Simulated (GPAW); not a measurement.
# Core-hole calculation of the Zr L₃ edge in ZrIr (Pm-3m), part 2 of 2

What does one-electron theory with a core hole give for the Zr L₃ edge of ZrIr (Pm-3m)?

GPAW 26.7.0; X-ray absorption from dipole matrix elements to empty bands, plane-wave PAW LDA.

So far. Step 2 (Ground state of the crystal): The mesh shows no gap, so the system is treated as a metal and the core electron is put at the Fermi level (neutral cell). Step 3 (Spectrum without a core hole, Zr atom 2): Main maxima below 30 eV (height): 1.2 eV (2.20), 3.6 eV (2.45), 11.8 eV (0.80) and 18.6 eV (0.69). At an L edge the dipole rule selects empty d (and weakly s) states on the absorber, and the strong line at the onset measures the empty part of its d band.

### Step 5. Spectrum with XCH, Zr atom 2

The holes are 5.7 Å apart. In GPAW the data set carries the hole's charge, so charge=0 means a charged cell and charge=-1 a neutral one. The excited electron is kept in the cell, where it fills the lowest empty states and screens the hole. After the field has converged, empty bands are computed with the density fixed and the dipole matrix elements are summed.

The input, xas.py:

```python
import numpy as np
from ase import Atoms
from ase.parallel import parprint, paropen
from gpaw import GPAW, PW, FermiDirac, Mixer, MixerDif, setup_paths
from gpaw.test import gen
setup_paths.insert(0, '.')
gen('Zr', name='fch2p', xcname='LDA', corehole=(2, 1, 1), write_xml=True)
from gpaw.mpi import world
world.barrier()

atoms = Atoms('Ir4Zr4',
    cell=[[3.318, 3.318, 3.318],
     [-3.318, 3.318, -3.318],
     [-3.318, -3.318, 3.318]],
    scaled_positions=[[0, 0, 0],
     [0, 0.5, 0.5],
     [0.5, 0, 0.5],
     [0.5, 0.5, 0],
     [0.5, 0, 0],
     [0.5, 0.5, 0.5],
     [0, 0, 0.5],
     [0, 0.5, 0]],
    pbc=True)
atoms.calc = calc = GPAW(legacy_gpaw=True, mode=PW(430, force_complex_dtype=True), xc='LDA', setups={4: 'fch2p'},
    kpts={'size': (5, 5, 5), 'gamma': True}, occupations=FermiDirac(0.1),
    charge=-1, mixer=Mixer(0.1, 5, 50), maxiter=150,
    convergence={'density': 0.0001, 'eigenstates': 1e-6}, txt='scf.txt')
energy = atoms.get_potential_energy() + calc.get_reference_energy()
ef = calc.get_fermi_level()
out = dict(energy=energy, fermi=ef, forces=atoms.get_forces().tolist())
parprint(f'all-electron energy {energy:.4f} eV, Fermi level {ef:.4f} eV')
ev = np.array([[calc.get_eigenvalues(k, s) for k in range(len(calc.get_ibz_k_points()))] for s in range(calc.get_number_of_spins())])
out['homo'], out['lumo'], out['counts'] = ev[ev < ef].max(), ev[ev > ef].min(), sorted(set((ev < ef).sum((0, 2)).tolist()))
out['filled'] = (ev[:, 0] < ef).sum(1).tolist()

from ase.units import Ha
from gpaw.xas import dipole_matrix_elements
nb = int(calc.get_number_of_electrons() / 2) + 130
top, nb = nb, nb + 8 + nb // 12
nscf = calc.fixed_density(kpts={'size': (6, 6, 6), 'gamma': True}, nbands=nb,
    convergence={'bands': top, 'eigenstates': 5e-3}, maxiter=60, txt='nscf.txt')
cell = atoms.cell.array
ops = [cell.T @ U.T @ np.linalg.inv(cell.T) for U in nscf.wfs.kd.symmetry.op_scc]
E = np.arange(-6, 34, 0.1)
fwhm = np.interp(E, [4, 25], [1.57, 3.5])
Y, X, zero, highest = 0, 0, 1e9, 1e9
for spin in range(nscf.get_number_of_spins()):
    wfs = nscf.wfs
    mine = wfs.bd.get_slice()  # this rank's bands
    A = dipole_matrix_elements(wfs.setups[4])
    eps = np.zeros((wfs.kd.nibzkpts, nb))
    d = np.zeros((3, A.shape[1], wfs.kd.nibzkpts, nb), complex)
    for kpt in wfs.kpt_u:
        if kpt.s == spin and 4 in kpt.P_ani:
            eps[kpt.k, mine] = kpt.eps_n * Ha
            d[:, :, kpt.k, mine] = (kpt.weight * wfs.nspins / 2) ** 0.5 * np.inner(A, kpt.P_ani[4])
    world.sum(eps)
    world.sum(d)
    T = np.einsum('amkn,bmkn->abkn', d, d.conj()).real
    T = sum(np.einsum('ai,ijkn,bj->abkn', R, T, R) for R in ops) / len(ops)
    empty = eps > ef
    zero, highest = min(zero, eps[empty].min()), min(highest, eps[:, top - 1].min())
    lines = [(eps, T, empty)] if spin == 0 else lines + [(eps, T, empty)]
for eps, T, empty in lines:
    f = np.einsum('aakn->akn', T).reshape(3, -1)
    x = eps.ravel() - zero
    w = np.interp(x, E, fwhm) / 2.35482
    g = np.exp(-0.5 * ((E[:, None] - x) / w) ** 2) / (w * (2 * np.pi) ** 0.5)
    Y = Y + (f * empty.ravel()) @ g.T
    X = X + (f * ~empty.ravel()) @ g.T
out.update(E=E.round(2).tolist(), xas=Y.tolist(), xes=X.tolist(), zero=zero, valid=highest - zero, nk=len(eps), nb=nb)
for i in range(0, len(E), 10):
    parprint(f'{E[i]:7.2f}', *(f'{v:10.3e}' for v in Y[:, i]))
import json
with paropen('out.json', 'w') as f:
    json.dump(out, f)
```

Started as:

```sh
$ OMP_NUM_THREADS=1 mpirun -n 4 gpaw python xas.py
```

Numbers of over 12 decimals in the logs are rounded to 6 here.

The log of the run:

```text
Input parameters:
  charge: -1
  convergence: {density: 0.0001,
                eigenstates: 1e-06}
  kpts: {gamma: True,
         size: (5, 5, 5)}
  maxiter: 150
  mixer: {backend: pulay,
          beta: 0.1,
          method: separate,
          nmaxold: 5,
          weight: 50}
  mode: {ecut: 430.0,
         force_complex_dtype: True,
         name: pw}
  occupations: {fixmagmom: False,
                name: fermi-dirac,
                width: 0.1}
  setups: {4: fch2p}

Initialize ...

[... PAW data sets ...]

Reference energy: -2325743.843302  # eV

Spin-paired calculation

[... convergence settings ...]
Symmetries present (total): 12
  [... symmetry matrices ...]

125 k-points: 5 x 5 x 5 Monkhorst-Pack grid
19 k-points in the irreducible part of the Brillouin zone
       k-points in crystal coordinates                weights
   0:     0.00000000    0.00000000    0.00000000          1/125
   1:     0.00000000    0.20000000    0.00000000          6/125
   2:     0.00000000    0.40000000   -0.20000000          6/125
   3:     0.00000000    0.40000000    0.00000000          6/125
   4:     0.00000000    0.40000000    0.40000000          6/125
   5:     0.20000000   -0.40000000   -0.40000000          2/125
   6:     0.20000000    0.00000000    0.00000000          6/125
   7:     0.20000000    0.20000000   -0.20000000          6/125
   8:     0.20000000    0.20000000    0.00000000         12/125
   9:     0.20000000    0.40000000   -0.20000000         12/125
          ...
  18:     0.40000000    0.40000000    0.40000000          6/125

Wave functions: Plane wave expansion
  Cutoff energy: 430.000 eV
  Number of coefficients (min, max): 2899, 2969
  Pulay-stress correction: 0.000000 eV/Ang^3 (de/decut=0.000000)
  Using FFTW library
  Wavefunction extrapolation:
    Improved wavefunction reuse through dual PAW basis

Occupation numbers: Fermi-Dirac:
  width: 0.1000  # eV

Eigensolver
   Davidson(niter=2)

Densities:
  Coarse grid: 28*28*28 grid
  Fine grid: 56*56*56 grid
  Total Charge: 0.000000

Density mixing:
  Method: separate
  Backend: pulay
  Linear mixing parameter: 0.1
  old densities: 5
  Width of damping distribution: 1.1
  Damping of long wavelength oscillations: 50

[... Hamiltonian set-up ...]
Number of atoms: 8
Number of atomic orbitals: 100
Number of bands in calculation: 70
Number of valence electrons: 109
Bands to converge: occupied

... initialized

Initializing position-dependent things.

Density initialized from atomic densities
Creating initial wave functions:
  70 bands from LCAO basis set

                Ir
              Zr      Zr
                   Ir
           Zr
        Ir      Ir
              Zr

Atomic positions and initial magnetic moments

Positions:
   0 Ir     0.000000    0.000000    0.000000    ( 0.0000,  0.0000,  0.0000)
   1 Ir    -3.318000    0.000000    0.000000    ( 0.0000,  0.0000,  0.0000)
   2 Ir     0.000000    0.000000    3.318000    ( 0.0000,  0.0000,  0.0000)
   3 Ir     0.000000    3.318000    0.000000    ( 0.0000,  0.0000,  0.0000)
   4 Zr     1.659000    1.659000    1.659000    ( 0.0000,  0.0000,  0.0000)
   5 Zr    -1.659000    1.659000    1.659000    ( 0.0000,  0.0000,  0.0000)
   6 Zr    -1.659000   -1.659000    1.659000    ( 0.0000,  0.0000,  0.0000)
   7 Zr    -1.659000    1.659000   -1.659000    ( 0.0000,  0.0000,  0.0000)

Unit cell:
           periodic     x           y           z      points  spacing
  1. axis:    yes    3.318000    3.318000    3.318000    28     0.1676
  2. axis:    yes   -3.318000    3.318000   -3.318000    28     0.1676
  3. axis:    yes   -3.318000   -3.318000    3.318000    28     0.1676

  Lengths:   5.746945   5.746945   5.746945
  Angles:  109.471221 109.471221 109.471221

Effective grid spacing dv^(1/3) = 0.1881

iter:   1   -99.140920
iter:   2   -93.622150   -0.74  -1.19
iter:   3   -93.048446   -1.50  -1.45
iter:   4   -92.531468   -1.59  -1.52
iter:   5   -92.329101   -1.79  -1.66
iter:   6   -92.792793   -1.64  -1.92
iter:   7   -92.915357   -2.58  -1.84
iter:   8   -92.409008   -2.02  -1.75
iter:   9   -92.408425   -2.52  -2.54
iter:  10   -92.405939c  -3.71  -3.00
iter:  11   -92.405031c  -3.63  -3.13
iter:  12   -92.404371c  -4.86  -2.95
iter:  13   -92.404148c  -4.62  -3.12
iter:  14   -92.404354c  -4.80  -3.46
iter:  15   -92.404376c  -5.65  -4.10c
iter:  16   -92.404324c  -6.44c -4.20c

Converged after 16 iterations.

Dipole moment: (0.000000, -0.000000, -0.000000) |e|*Ang

Energy contributions relative to reference atoms: (reference = -2325743.843302)

Kinetic:         +1.463512
Potential:      -11.912883
External:        +0.000000
XC:             -81.760220
Entropy (-ST):   -0.290425
Local:           -0.049521
SIC:             +0.000000
--------------------------
Free energy:    -92.549536
Extrapolated:   -92.404324

Showing only first 2 kpts
 Kpt  Band  Eigenvalues  Occupancy
  0    52     12.05501    0.00294
  0    53     12.05501    0.00294
  0    54     12.05501    0.00294
  0    55     12.18824    0.00078

  1    52     11.16476    1.83070
  1    53     11.27971    1.54806
  1    54     11.90098    0.01363
[...]
Fermi level: 11.40284

No gap
No difference between direct/indirect transitions

Forces in eV/Ang:
  0 Ir    0.00000    0.00000    0.00000
  1 Ir    0.00000    0.00000    0.00000
  2 Ir    0.00000    0.00000    0.00000
  3 Ir    0.00000    0.00000    0.00000
  4 Zr    0.00000    0.00000   -0.00000
  5 Zr    0.00000    0.00000    0.00000
  6 Zr    0.00000    0.00000    0.00000
  7 Zr    0.00000    0.00000    0.00000
Scalar-relativistic atomic LDA calculation for Zr (Zirconium, Z=40)
Core hole in 2p state (2p occupation: 5.0)
750 radial gridpoints.
|------------------------------------------------|
|------------------------------------------------|
[... the atom generator's iteration count ...]

Energy contributions:
-------------------------
Kinetic:    +3608.183840
XC:          -105.876327
Potential:  -7013.161509
-------------------------
Total:      -3510.853996

state      eigenvalue         ekin         rmax
-----------------------------------------------
1s^2.0 :  -659.319864   829.991303        0.024
2s^2.0 :   -94.022295   169.358225        0.136
2p^5.0 :   -84.711298   163.756660        0.109
3s^2.0 :   -16.168244    44.633662        0.403
3p^6.0 :   -13.026087    41.547362        0.394
3d^10.0:    -7.813394    37.134274        0.334
4s^2.0 :    -2.562275    10.019892        1.041
4p^6.0 :    -1.713640     8.160692        1.124
4d^2.0 :    -0.526558     4.297580        1.415
5s^2.0 :    -0.430573     1.604074        2.789
5p^0.0 :    -0.273498     1.088363        3.372
-----------------------------------------------
(units: Bohr and Hartree)

Generating PAW setup
Kinetic energy of the core from tauc = 3590.317645531353
Cutoffs:
rc(s)=2.500
rc(p)=2.520
rc(d)=2.350
rc(vbar)=2.400
rc(comp)=2.370
rc(nct)=2.520

Kinetic energy of the core states: 3527.376594
Charge: 1.0
Core electrons: 27.0
Valence electrons: 12.0
Pseudo-core charge: 0.000503
Shape function alpha=1.780
Pseudo-electron charge 6.353819
state    eigenvalue         norm
--------------------------------
4s(2) :    -2.562275     0.463866
5s(2) :    -0.430573     0.974142
4p(6) :    -1.713640     0.351200
5p(0) :    -0.273498     0.962939
4d(2) :    -0.526558     0.685051
*d    :     0.473442
--------------------------------

Diagonalizing with gridspacing h=0.050

state   all-electron     PAW
-------------------------------
4s:      -2.562275    -2.562766
4p:      -1.713640    -1.714321
4d:      -0.526558    -0.527181
*f:                   -0.033204
-------------------------------
all-electron energy -2325836.2476 eV, Fermi level 11.4028 eV
[...]
31.00  1.125e-05  1.125e-05  1.125e-05
  32.00  1.036e-05  1.036e-05  1.036e-05
  33.00  9.512e-06  9.512e-06  9.512e-06
```

It took 91 s on 4 MPI ranks of Intel Xeon 6975P-C (Granite Rapids), shared host; peak memory 0.44 GiB.

The Zr L₃ spectrum, Zr atom 2, excited-electron core hole (neutral cell) (energy from the lowest empty level; intensity scaled to a mean of 1 over the first 20 eV):

| E (eV) | intensity |
| --- | --- |
| -2.00 | 0.01 |
| -1.25 | 0.16 |
| -0.50 | 1.14 |
| 0.25 | 2.93 |
| 1.00 | 3.04 |
| 1.75 | 2.11 |
| 2.50 | 2.45 |
| 3.25 | 2.64 |
| 4.00 | 1.59 |
| 4.75 | 0.91 |
| 5.50 | 0.72 |
| 6.25 | 0.60 |
| 7.00 | 0.56 |
| 7.75 | 0.56 |
| 8.50 | 0.57 |
| 9.25 | 0.56 |
| 10.00 | 0.62 |
| 10.75 | 0.72 |
| 11.50 | 0.74 |
| 12.25 | 0.67 |
| 13.00 | 0.58 |
| 13.75 | 0.52 |
| 14.50 | 0.48 |
| 15.25 | 0.45 |
| 16.00 | 0.45 |
| 16.75 | 0.50 |
| 17.50 | 0.59 |
| 18.25 | 0.64 |
| 19.00 | 0.61 |
| 19.75 | 0.52 |
| 20.50 | 0.47 |
| 21.25 | 0.47 |
| 22.00 | 0.49 |
| 22.75 | 0.51 |
| 23.50 | 0.51 |
| 24.25 | 0.53 |
| 25.00 | 0.56 |
| 25.75 | 0.57 |
| 26.50 | 0.56 |
| 27.25 | 0.54 |
| 28.00 | 0.52 |
| 28.75 | 0.54 |
| 29.50 | 0.58 |
| 30.25 | 0.60 |
| 31.00 | 0.59 |
| 31.75 | 0.56 |

Main maxima below 30 eV (height): 0.6 eV (3.30), 3.0 eV (2.75), 11.2 eV (0.75) and 18.4 eV (0.64). 

### Step 6. Spectrum with FCH, Zr atom 2

The holes are 5.7 Å apart. In GPAW the data set carries the hole's charge, so charge=0 means a charged cell and charge=-1 a neutral one. The excited electron is left out and a uniform background balances the charge. After the field has converged, empty bands are computed with the density fixed and the dipole matrix elements are summed.

Changed against the first core-hole run: core hole to FCH.

xas.py: that of step 5 with these lines changed.

```diff
@@ -25,3 +25,3 @@
     kpts={'size': (5, 5, 5), 'gamma': True}, occupations=FermiDirac(0.1),
-    charge=-1, mixer=Mixer(0.1, 5, 50), maxiter=150,
+    charge=0, mixer=Mixer(0.1, 5, 50), maxiter=150,
     convergence={'density': 0.0001, 'eigenstates': 1e-6}, txt='scf.txt')
```

The log of the run:

```text
Input parameters:
  convergence: {density: 0.0001,
                eigenstates: 1e-06}
  kpts: {gamma: True,
         size: (5, 5, 5)}
  maxiter: 150
  mixer: {backend: pulay,
          beta: 0.1,
          method: separate,
          nmaxold: 5,
          weight: 50}
  mode: {ecut: 430.0,
         force_complex_dtype: True,
         name: pw}
  occupations: {fixmagmom: False,
                name: fermi-dirac,
[...]
*d    :     0.473442
--------------------------------

Diagonalizing with gridspacing h=0.050

state   all-electron     PAW
-------------------------------
4s:      -2.562275    -2.562766
4p:      -1.713640    -1.714321
4d:      -0.526558    -0.527181
*f:                   -0.033204
-------------------------------
all-electron energy -2325847.6020 eV, Fermi level 11.2815 eV
[...]
32.00  1.044e-05  1.044e-05  1.044e-05
  33.00  9.536e-06  9.536e-06  9.536e-06
[key lines of the parts left out:]
Converged after 17 iterations.
Dipole moment: (0.000000, -0.000000, -0.000000) |e|*Ang
Free energy:   -103.892448
Fermi level: 11.28150
```

It took 67 s on 4 MPI ranks; peak memory 0.44 GiB; 4.4 min of CPU time.

| E (eV) | first run | this run |
| --- | --- | --- |
| -2.0 | 0.01 | 0.01 |
| -1.0 | 0.34 | 0.37 |
| 0.0 | 2.39 | 2.56 |
| 1.0 | 3.04 | 3.23 |
| 2.0 | 2.07 | 2.03 |
| 3.0 | 2.75 | 2.68 |
| 4.0 | 1.59 | 1.64 |
| 5.0 | 0.83 | 0.81 |
| 6.0 | 0.63 | 0.62 |
| 7.0 | 0.56 | 0.54 |
| 8.0 | 0.57 | 0.55 |
| 9.0 | 0.56 | 0.55 |
| 10.0 | 0.62 | 0.59 |
| 11.0 | 0.74 | 0.72 |
| 12.0 | 0.70 | 0.70 |
| 13.0 | 0.58 | 0.58 |
| 14.0 | 0.50 | 0.50 |
| 15.0 | 0.46 | 0.45 |
| 16.0 | 0.45 | 0.44 |
| 17.0 | 0.53 | 0.50 |
| 18.0 | 0.63 | 0.61 |
| 19.0 | 0.61 | 0.61 |
| 20.0 | 0.50 | 0.50 |
| 21.0 | 0.47 | 0.46 |
| 22.0 | 0.49 | 0.48 |
| 23.0 | 0.51 | 0.50 |
| 24.0 | 0.52 | 0.51 |
| 25.0 | 0.56 | 0.54 |
| 26.0 | 0.57 | 0.56 |
| 27.0 | 0.55 | 0.54 |
| 28.0 | 0.52 | 0.52 |
| 29.0 | 0.55 | 0.54 |
| 30.0 | 0.59 | 0.58 |
| 31.0 | 0.59 | 0.58 |
| 32.0 | 0.55 | 0.54 |

Against the first run the r.m.s. difference is 5 %. The highest intensity below 24 eV goes from 0.6 eV (3.30) to 0.6 eV (3.51).

The photon energy of the zero moves by -0.05 eV.

### Step 7. With and without the hole

Both curves are counted from their own zero, so only the shift of weight within the empty states shows.

| E (eV) | no hole | XCH |
| --- | --- | --- |
| -2.0 | 0.00 | 0.01 |
| -1.0 | 0.12 | 0.34 |
| 0.0 | 1.00 | 2.39 |
| 1.0 | 2.14 | 3.04 |
| 2.0 | 1.91 | 2.07 |
| 3.0 | 2.13 | 2.75 |
| 4.0 | 2.32 | 1.59 |
| 5.0 | 1.43 | 0.83 |
| 6.0 | 0.90 | 0.63 |
| 7.0 | 0.69 | 0.56 |
| 8.0 | 0.68 | 0.57 |
| 9.0 | 0.66 | 0.56 |
| 10.0 | 0.65 | 0.62 |
| 11.0 | 0.75 | 0.74 |
| 12.0 | 0.79 | 0.70 |
| 13.0 | 0.68 | 0.58 |
| 14.0 | 0.56 | 0.50 |
| 15.0 | 0.47 | 0.46 |
| 16.0 | 0.44 | 0.45 |
| 17.0 | 0.52 | 0.53 |
| 18.0 | 0.66 | 0.63 |
| 19.0 | 0.67 | 0.61 |
| 20.0 | 0.55 | 0.50 |
| 21.0 | 0.49 | 0.47 |
| 22.0 | 0.49 | 0.49 |
| 23.0 | 0.50 | 0.51 |
| 24.0 | 0.50 | 0.52 |
| 25.0 | 0.54 | 0.56 |
| 26.0 | 0.58 | 0.57 |
| 27.0 | 0.57 | 0.55 |
| 28.0 | 0.54 | 0.52 |
| 29.0 | 0.55 | 0.55 |
| 30.0 | 0.60 | 0.59 |
| 31.0 | 0.61 | 0.59 |
| 32.0 | 0.58 | 0.55 |

With each curve scaled to its own mean, the area from −2 to 6 eV with the hole is 13.3 against 11.5, and the centre of weight from −1 to 20 eV moves by -0.9 eV: the hole pulls the absorber's empty states down.

### Step 8. What came out

* absorber and edge: Zr L₃, atom 2 of the ground-state input (counted from 1)
* surroundings: 8 Ir at 2.87 Å and 6 Zr at 3.32 Å (cube and octahedron, as in bcc, site symmetry m-3m)
* highest intensity below 24 eV: 0.6 eV above the zero, height 3.30

In words: The Zr L₃ edge of atom 2, with 8 Ir at 2.87 Å and 6 Zr at 3.32 Å (cube and octahedron, as in bcc, site symmetry m-3m), has its highest intensity of the first 24 eV at 0.6 eV above the zero, 3.3 times the mean level of the first 20 eV (Gaussian full width 1.57 eV up to 4 eV, rising linearly to 3.5 eV at 25 eV). With each curve scaled to its own mean, the area from −2 to 6 eV with the hole is 13.3 against 11.5, and the centre of weight from −1 to 20 eV moves by -0.9 eV: the hole pulls the absorber's empty states down. Changing the core hole to FCH alters the shape by 5 % r.m.s., so the result is insensitive to this choice. Only the L₃ part is meant: spin–orbit coupling of the core level isn't computed and the L₂ copy isn't added. The script folds with a Gaussian, whereas the core hole's own line is a Lorentzian, so the onset is too steep and the first peak too high. The holes are only 5.7 Å apart, so the shape is probably not converged with cell size; no larger cell was run here. The structure is a published determination, not relaxed.

[Banner, clock and machine lines of the logs are left out without a mark of their own.]

[Logs are printed without paths, hosts, clocks, repeated set-up lines and the standing remarks that a program may print on its own settings, such as how far it seeks lower states.]

[Hosts, paths, dates, database ids (printed as entryN), source tags and the programs' standing remarks are cut or masked in the printed files.]

[Lists of maxima count a maximum above −3 eV only where it reaches 4 % of the highest in the window and stands out from its surroundings by 2 % of it (1.5 % where it reaches 55 %); shoulders and weaker maxima are passed over, and of the rest the first, up to two pre-edge ones and the few strongest are named.]
